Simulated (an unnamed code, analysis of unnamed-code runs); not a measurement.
**Migration in Ga2S3 (Cc): V_S hop (3.7 Å), charge 0**

How high is the barrier when S changes place in Ga2S3 (Cc)? The case: V_S hop (3.7 Å), charge 0, in a cell of 80 host atoms with 1 S taken out.

Calculated with the unnamed code; plane-wave PAW DFT, PBEsol; nudged elastic band between two relaxed defect structures.

## (1) The starting structure

The cell holds 79 atoms: 32 Ga and 47 S. Its edges and angles: a = 12.829 Å, b = 12.829 Å, c = 14.008 Å, α = 116.5°, β = 116.5°, γ = 59.8°. It derives from Ga2S3 (space group Cc). Nearest the centre at fractional (0.661, 0.163, 0.369): Ga44 at 1.42 Å, S47 at 1.83 Å, Ga2 at 3.00 Å, S5 at 3.11 Å, S69 at 3.13 Å, S46 at 3.25 Å, S58 at 3.29 Å, Ga43 at 3.60 Å.

The cell's shortest repeat is 12.8 Å.

## (2) Relaxation of the start point, charge 0

The ends come first: from an unrelaxed start the top is counted from too high an energy, and the barrier comes out too low. Small random displacements break the symmetry of the ideal sites, so that the defect can distort if it gains by it.

The input, q0.start/input.yaml:

```yaml
crystal:
  lattice:
    - [11.12258966, -6.39364799, -0.00846553]
    - [11.12258966, 6.39364799, -0.00846553]
    - [-7.20867962, 0.0, 12.01065786]
  atoms:
    - { symbol: Ga, position: [0.36527184, 0.43204985, 0.19032218] }
    - { symbol: Ga, position: [0.43204985, 0.36527184, 0.44032218] }
    - { symbol: Ga, position: [0.17983946, 0.2765625, 0.18578605] }
    - { symbol: Ga, position: [0.2765625, 0.17983946, 0.43578605] }
    - { symbol: S, position: [0.37779994, 0.28152977, 0.24743042] }
    - { symbol: S, position: [0.28152977, 0.37779994, 0.49743042] }
    - { symbol: S, position: [0.20311638, 0.11944372, 0.24340333] }
    - { symbol: S, position: [0.11944372, 0.20311638, 0.49340333] }
    - { symbol: S, position: [0.45836634, 0.04502023, 0.00855651] }
    - { symbol: S, position: [0.04502023, 0.45836634, 0.25855651] }
    - { symbol: Ga, position: [0.36527184, 0.43204985, 0.69032218] }
    - { symbol: Ga, position: [0.43204985, 0.36527184, 0.94032218] }
    - { symbol: Ga, position: [0.17983946, 0.2765625, 0.68578605] }
    - { symbol: Ga, position: [0.2765625, 0.17983946, 0.93578605] }
    - { symbol: S, position: [0.37779994, 0.28152977, 0.74743042] }
    - { symbol: S, position: [0.28152977, 0.37779994, 0.99743042] }
    - { symbol: S, position: [0.20311638, 0.11944372, 0.74340333] }
    - { symbol: S, position: [0.11944372, 0.20311638, 0.99340333] }
    - { symbol: S, position: [0.45836634, 0.04502023, 0.50855651] }
    - { symbol: S, position: [0.04502023, 0.45836634, 0.75855651] }
    - { symbol: Ga, position: [0.36527184, 0.93204985, 0.19032218] }
    - { symbol: Ga, position: [0.43204985, 0.86527184, 0.44032218] }
    - { symbol: Ga, position: [0.17983946, 0.7765625, 0.18578605] }
    - { symbol: Ga, position: [0.2765625, 0.67983946, 0.43578605] }
    - { symbol: S, position: [0.37779994, 0.78152977, 0.24743042] }
    - { symbol: S, position: [0.28152977, 0.87779994, 0.49743042] }
    - { symbol: S, position: [0.20311638, 0.61944372, 0.24340333] }
    - { symbol: S, position: [0.11944372, 0.70311638, 0.49340333] }
    - { symbol: S, position: [0.45836634, 0.54502023, 0.00855651] }
    - { symbol: S, position: [0.04502023, 0.95836634, 0.25855651] }
    - { symbol: Ga, position: [0.36527184, 0.93204985, 0.69032218] }
    - { symbol: Ga, position: [0.43204985, 0.86527184, 0.94032218] }
    - { symbol: Ga, position: [0.17983946, 0.7765625, 0.68578605] }
    - { symbol: Ga, position: [0.2765625, 0.67983946, 0.93578605] }
    - { symbol: S, position: [0.37779994, 0.78152977, 0.74743042] }
    - { symbol: S, position: [0.28152977, 0.87779994, 0.99743042] }
    - { symbol: S, position: [0.20311638, 0.61944372, 0.74340333] }
    - { symbol: S, position: [0.11944372, 0.70311638, 0.99340333] }
    - { symbol: S, position: [0.45836634, 0.54502023, 0.50855651] }
    - { symbol: S, position: [0.04502023, 0.95836634, 0.75855651] }
    - { symbol: Ga, position: [0.86527184, 0.43204985, 0.19032218] }
    - { symbol: Ga, position: [0.93204985, 0.36527184, 0.44032218] }
    - { symbol: Ga, position: [0.67983946, 0.2765625, 0.18578605] }
    - { symbol: Ga, position: [0.7765625, 0.17983946, 0.43578605] }
    - { symbol: S, position: [0.87779994, 0.28152977, 0.24743042] }
    - { symbol: S, position: [0.78152977, 0.37779994, 0.49743042] }
    - { symbol: S, position: [0.70311638, 0.11944372, 0.24340333] }
    - { symbol: S, position: [0.95836634, 0.04502023, 0.00855651] }
    - { symbol: S, position: [0.54502023, 0.45836634, 0.25855651] }
    - { symbol: Ga, position: [0.86527184, 0.43204985, 0.69032218] }
    - { symbol: Ga, position: [0.93204985, 0.36527184, 0.94032218] }
    - { symbol: Ga, position: [0.67983946, 0.2765625, 0.68578605] }
    - { symbol: Ga, position: [0.7765625, 0.17983946, 0.93578605] }
    - { symbol: S, position: [0.87779994, 0.28152977, 0.74743042] }
    - { symbol: S, position: [0.78152977, 0.37779994, 0.99743042] }
    - { symbol: S, position: [0.70311638, 0.11944372, 0.74340333] }
    - { symbol: S, position: [0.61944372, 0.20311638, 0.99340333] }
    - { symbol: S, position: [0.95836634, 0.04502023, 0.50855651] }
    - { symbol: S, position: [0.54502023, 0.45836634, 0.75855651] }
    - { symbol: Ga, position: [0.86527184, 0.93204985, 0.19032218] }
    - { symbol: Ga, position: [0.93204985, 0.86527184, 0.44032218] }
    - { symbol: Ga, position: [0.67983946, 0.7765625, 0.18578605] }
    - { symbol: Ga, position: [0.7765625, 0.67983946, 0.43578605] }
    - { symbol: S, position: [0.87779994, 0.78152977, 0.24743042] }
    - { symbol: S, position: [0.78152977, 0.87779994, 0.49743042] }
    - { symbol: S, position: [0.70311638, 0.61944372, 0.24340333] }
    - { symbol: S, position: [0.61944372, 0.70311638, 0.49340333] }
    - { symbol: S, position: [0.95836634, 0.54502023, 0.00855651] }
    - { symbol: S, position: [0.54502023, 0.95836634, 0.25855651] }
    - { symbol: Ga, position: [0.86527184, 0.93204985, 0.69032218] }
    - { symbol: Ga, position: [0.93204985, 0.86527184, 0.94032218] }
    - { symbol: Ga, position: [0.67983946, 0.7765625, 0.68578605] }
    - { symbol: Ga, position: [0.7765625, 0.67983946, 0.93578605] }
    - { symbol: S, position: [0.87779994, 0.78152977, 0.74743042] }
    - { symbol: S, position: [0.78152977, 0.87779994, 0.99743042] }
    - { symbol: S, position: [0.70311638, 0.61944372, 0.74340333] }
    - { symbol: S, position: [0.61944372, 0.70311638, 0.99340333] }
    - { symbol: S, position: [0.95836634, 0.54502023, 0.50855651] }
    - { symbol: S, position: [0.54502023, 0.95836634, 0.75855651] }
basis:
  ecutwfc: 420
  xc_grid: 2
hamiltonian:
  xc: pbesol
kpoints:
  mp_grid: { grid: [1, 1, 1], shift: [0.25, 0.25, 0.25] }
scf:
  occupations: { method: fixed }
  max_iter: 100
output:
  forces: true
relax:
  f_tol: 0.02
  max_steps: 70
  random_displacement: { amplitude: 0.03, seed: 5074 }
```

On the command line:

```bash
$ dft run input.yaml --threads 32 --pin off --max-ram 84787MiB --backend cuda --events-out ev --progress --plain --runs-dir out --max-vram 78GiB
```

Numbers of over 12 decimals in the logs are rounded to 6 here.

Log:

```text
[... repeated set-up lines and file paths are left out, and long positions are rounded to six places ...]
The last accepted step is kept in <dir> (removed where the run ends without a failure and the disk answers)
Engine: dft, aarch64-unknown-linux-gnu
Pseudopotentials: kind: paw
Pseudopotential: Ga, paw, valence charge 13, recommended cutoff 420 eV (normal), Ga.paw
Pseudopotential: S, paw, valence charge 6, recommended cutoff 420 eV (normal), S.paw
Functional definition: PBEsol
  exchange = pbesol_x
  correlation = pbesol_c
[...]
Crystal: 79 atoms, lattice volume = 1707.470 Å³
Basis set: ecut = 420 eV, 33429 PW (Γ), exchange–correlation on 180×180×192 points (8 copies of the dense FFT grid, shifted against one another)
Bands: 428, of which v1, the nominal top of the filled ones, is band 349 counted from 1 (348 counted from 0)
Symmetry: 1 space group operations
k-points: 1
Non-local potential: Ga, projectors of the file, l = 0: 2, l = 1: 2, l = 2: 3, l = 3: 1
Non-local potential: S, projectors of the file, l = 0: 2, l = 1: 2, l = 2: 2
PAW form: soft (Blöchl's): semilocal exchange-correlation on the pseudo side does not see the compensation charge
PAW frozen core: Ga, regenerated for the run's functional, and the local potential with it (the file was generated under x = pbe(κ = 0.804, μ = 0.219515), c = pbe(β = 0.066725))
PAW frozen core: S, regenerated for the run's functional, and the local potential with it (the file was generated under x = pbe(κ = 0.804, μ = 0.219515), c = pbe(β = 0.066725))
PAW one-centre angular grid: Ga, 590 points (default); XC on 64 Gauss nodes
PAW one-centre angular grid: S, 110 points (default); XC on 64 Gauss nodes
Initial density: superposition of atomic densities (neutral atoms: chi_scale 0, normalization atom), corrected by the library's trained network
Initial wavefunctions: pseudopotential atomic-orbital guess
[...]
Functional: x = pbesol(κ = 0.804, μ = 0.123457), c = pbesol(β = 0.046)
SCF iter   1: F=—  HF=-161423.388216 eV  |F-HF|=—  |Δ(HF+E_count)|=         —  Δρ=4.83e-3  dr2=7.10e-1  ethr=1.77e-3  ⟨swp⟩=5.0  Hψ=1263  notcnv=0  defer=77
preconditioner: auto → Resta (q_TF=auto, 2.350 Å⁻¹)  ε∞=4.0  [insulator: Δε(μ)=1.238 eV  Ē_g=13.769 eV  n_scr=380 (ndim 8)  ℏωp=23.7 eV  f_vac=0.024  ε∞_Penn≈4.0]
SCF iter   2: F=—  HF=-161423.219859 eV  |F-HF|=—  |Δ(HF+E_count)|=   1.68e-1  Δρ=1.82e-3  dr2=9.86e-2  ethr=1.02e-4  ⟨swp⟩=4.0  Hψ=807  notcnv=0  defer=77
[...]
SCF iter   7: F=-161423.200569 eV  HF=-161423.200568 eV  |F-HF|=9.43e-7  |Δ(HF+E_count)|=   2.21e-5  Δρ=8.62e-6  dr2=2.34e-6  ethr=1.43e-9  ⟨swp⟩=4.0  Hψ=1131  notcnv=0
SCF 1 converged in 7 iterations: F = -161423.200569 eV  dr2 = 2.34e-6
  greatest PAW one-centre occupation: 0.995 electrons in one spin orbital (limit 2), on the Ga atom at site 52 (counted from 0), in its partial waves of l = 2
relax step   1: F+E_penalty+E_count = -161423.20056879 eV  Δ(F+E_penalty+E_count) = +0.000e0 eV  max|allowed force component| = 9.291e-1 eV/Å  Δτ_max = 0.0000 Å  (7 SCF iters, dr2 threshold 1.00e-5 eV, accepted)
[... the SCF cycles and remarks between the steps are left out from here to the last step ...]
relax step   2: F+E_penalty+E_count = -161423.77236032 eV  Δ(F+E_penalty+E_count) = -5.718e-1 eV  max|allowed force component| = 4.817e-1 eV/Å  Δτ_max = 0.1988 Å  (6 SCF iters, dr2 threshold 5.40e-5 eV, accepted)
relax step   3: F+E_penalty+E_count = -161423.93597838 eV  Δ(F+E_penalty+E_count) = -1.636e-1 eV  max|allowed force component| = 1.643e-1 eV/Å  Δτ_max = 0.1511 Å  (6 SCF iters, dr2 threshold 1.45e-5 eV, accepted)
relax step   4: F+E_penalty+E_count = -161423.97243943 eV  Δ(F+E_penalty+E_count) = -3.646e-2 eV  max|allowed force component| = 2.619e-1 eV/Å  Δτ_max = 0.1374 Å  (7 SCF iters, dr2 threshold 3.14e-6 eV, accepted)
relax step   6: F+E_penalty+E_count = -161424.00632307 eV  Δ(F+E_penalty+E_count) = -3.489e-3 eV  max|allowed force component| = 7.720e-2 eV/Å  Δτ_max = 0.0624 Å  (7 SCF iters, dr2 threshold 7.53e-7 eV, accepted)
relax step   9: F+E_penalty+E_count = -161424.03098371 eV  Δ(F+E_penalty+E_count) = -1.426e-2 eV  max|allowed force component| = 2.728e-1 eV/Å  Δτ_max = 0.1717 Å  (7 SCF iters, dr2 threshold 6.70e-6 eV, accepted)
relax step  12: F+E_penalty+E_count = -161424.24724864 eV  Δ(F+E_penalty+E_count) = -9.128e-2 eV  max|allowed force component| = 1.610e-1 eV/Å  Δτ_max = 0.1906 Å  (6 SCF iters, dr2 threshold 4.88e-5 eV, accepted)
relax step  15: F+E_penalty+E_count = -161424.27179025 eV  Δ(F+E_penalty+E_count) = +1.412e-2 eV  max|allowed force component| = 4.275e-1 eV/Å  Δτ_max = 0.0930 Å  (6 SCF iters, dr2 threshold 2.01e-5 eV, rejected (line search))
[...]
SCF 17 converged in 6 iterations: F = -161424.300289 eV  dr2 = 3.67e-7
[...]
relax step  18: F+E_penalty+E_count = -161424.29564650 eV  Δ(F+E_penalty+E_count) = +4.642e-3 eV  max|allowed force component| = 8.214e-2 eV/Å  Δτ_max = 0.0864 Å  (7 SCF iters, dr2 threshold 4.78e-7 eV, rejected (line search))
[...]
SCF converged after 8 iterations
[...]
- { symbol: Ga, position: [0.431137, 0.862923, 0.439163] }
    - { symbol: Ga, position: [0.178202, 0.776990, 0.185368] }
    - { symbol: Ga, position: [0.272918, 0.678026, 0.431749] }
    - { symbol: S, position: [0.376660, 0.780461, 0.245726] }
    - { symbol: S, position: [0.278807, 0.877209, 0.495119] }
    - { symbol: S, position: [0.200925, 0.618012, 0.239830] }
    - { symbol: S, position: [0.108368, 0.718134, 0.490828] }
    - { symbol: S, position: [0.462168, 0.543219, 0.002251] }
    - { symbol: S, position: [0.045317, 0.957435, 0.263705] }
    - { symbol: Ga, position: [0.365900, 0.930021, 0.687193] }
    - { symbol: Ga, position: [0.431052, 0.864725, 0.937706] }
    - { symbol: Ga, position: [0.178325, 0.776566, 0.681975] }
    - { symbol: Ga, position: [0.277885, 0.677691, 0.931578] }
    - { symbol: S, position: [0.376679, 0.780836, 0.745065] }
    - { symbol: S, position: [0.281777, 0.876652, 0.995822] }
    - { symbol: S, position: [0.208697, 0.613944, 0.737659] }
    - { symbol: S, position: [0.122230, 0.700797, 0.992254] }
    - { symbol: S, position: [0.452938, 0.548953, 0.510169] }
    - { symbol: S, position: [0.045625, 0.955560, 0.761202] }
    - { symbol: Ga, position: [0.866364, 0.431948, 0.193821] }
    - { symbol: Ga, position: [0.929388, 0.362949, 0.440705] }
    - { symbol: Ga, position: [0.677695, 0.276860, 0.187072] }
    - { symbol: Ga, position: [0.709417, 0.207877, 0.431875] }
    - { symbol: S, position: [0.876281, 0.280084, 0.247055] }
    - { symbol: S, position: [0.777279, 0.381718, 0.498334] }
    - { symbol: S, position: [0.695387, 0.121157, 0.238840] }
    - { symbol: S, position: [0.964268, 0.039271, 0.011177] }
    - { symbol: S, position: [0.543588, 0.459904, 0.258835] }
    - { symbol: Ga, position: [0.865011, 0.431980, 0.687001] }
    - { symbol: Ga, position: [0.943689, 0.368247, 0.949878] }
    - { symbol: Ga, position: [0.707290, 0.286495, 0.742570] }
    - { symbol: Ga, position: [0.781741, 0.174723, 0.943821] }
    - { symbol: S, position: [0.891109, 0.281577, 0.757060] }
    - { symbol: S, position: [0.788177, 0.371566, 0.997024] }
    - { symbol: S, position: [0.703884, 0.116237, 0.748169] }
    - { symbol: S, position: [0.618703, 0.203157, 0.993813] }
    - { symbol: S, position: [0.895308, 0.077916, 0.517481] }
    - { symbol: S, position: [0.546848, 0.460059, 0.736820] }
    - { symbol: Ga, position: [0.861536, 0.937900, 0.192712] }
    - { symbol: Ga, position: [0.915064, 0.879031, 0.440022] }
    - { symbol: Ga, position: [0.679596, 0.776728, 0.185417] }
    - { symbol: Ga, position: [0.773482, 0.676425, 0.435729] }
    - { symbol: S, position: [0.875726, 0.785529, 0.249021] }
    - { symbol: S, position: [0.773389, 0.876029, 0.497551] }
    - { symbol: S, position: [0.702579, 0.618605, 0.242253] }
    - { symbol: S, position: [0.616058, 0.698084, 0.491463] }
    - { symbol: S, position: [0.957506, 0.553596, 0.019515] }
    - { symbol: S, position: [0.545249, 0.957644, 0.260245] }
    - { symbol: Ga, position: [0.866798, 0.927114, 0.687717] }
    - { symbol: Ga, position: [0.933838, 0.860951, 0.939297] }
    - { symbol: Ga, position: [0.679727, 0.772585, 0.683331] }
    - { symbol: Ga, position: [0.776733, 0.681921, 0.937497] }
    - { symbol: S, position: [0.878004, 0.778904, 0.746310] }
    - { symbol: S, position: [0.782422, 0.879065, 0.998138] }
    - { symbol: S, position: [0.705888, 0.617839, 0.745733] }
    - { symbol: S, position: [0.618818, 0.703739, 0.992930] }
    - { symbol: S, position: [0.957268, 0.542120, 0.506245] }
    - { symbol: S, position: [0.547256, 0.954411, 0.758446] }
```

Elapsed: 15 s, on 1 × NVIDIA GB200 with 32 threads of Arm Neoverse V2, shared host; peak memory 1.4 GiB; 49 s of CPU time.

Relaxation path:

```tsv
step	energy less that of the first step (eV)	largest force component (eV/Å)
1	0.0000	0.9291
3	-0.7354	0.1643
5	-0.8023	0.0848
7	-0.8086	0.0565
9	-0.8304	0.2728
11	-0.9554	0.2913
13	-1.0736	0.5439
15	-1.0712	0.4275
17	-1.0997	0.0706
19	-1.1010	0.0084
```

Relaxation step 15 was tried and not accepted.

The atoms that moved most (Å, from the sites as typed, ahead of the random displacement):

```tsv
atom	dx	dy	dz	length
S58	-0.399	0.614	0.106	0.740
Ga44	-0.405	0.610	-0.048	0.734
Ga52	0.008	-0.111	0.681	0.690
Ga2	0.314	-0.442	-0.051	0.544
S6	0.234	-0.307	-0.084	0.395
S59	0.197	0.000	-0.262	0.328
Ga61	-0.032	0.198	-0.005	0.200
S28	0.064	0.168	-0.032	0.182
```

Neighbours of S47 at the end:

```tsv
atom	distance (Å)
Ga43	2.293
Ga60	2.306
Ga44	2.379
S9	3.476
S5	3.503
S75	3.575
S57	3.609
S69	3.653
S49	3.693
S58	3.699
```

This step gave:

```
free energy                                                                                       : -161424.3016 eV
r.m.s. move of the farther half of the atoms                                                      : 0.06960 Å
largest move from the ideal geometry of this structure, a common shift of the far atoms taken out : 0.7688 Å
```

The relaxation gained 1.101 eV and ended with a largest force component of 0.0084 eV/Å.

(Part 1 of 3 ends here.)

[Logs are printed without paths, hosts, clocks, repeated set-up lines and the standing remarks that a program may print on its own settings, such as how far it seeks lower states.]

[Hosts, paths, dates, database ids (printed as entryN), source tags and the programs' standing remarks are cut or masked in the printed files.]
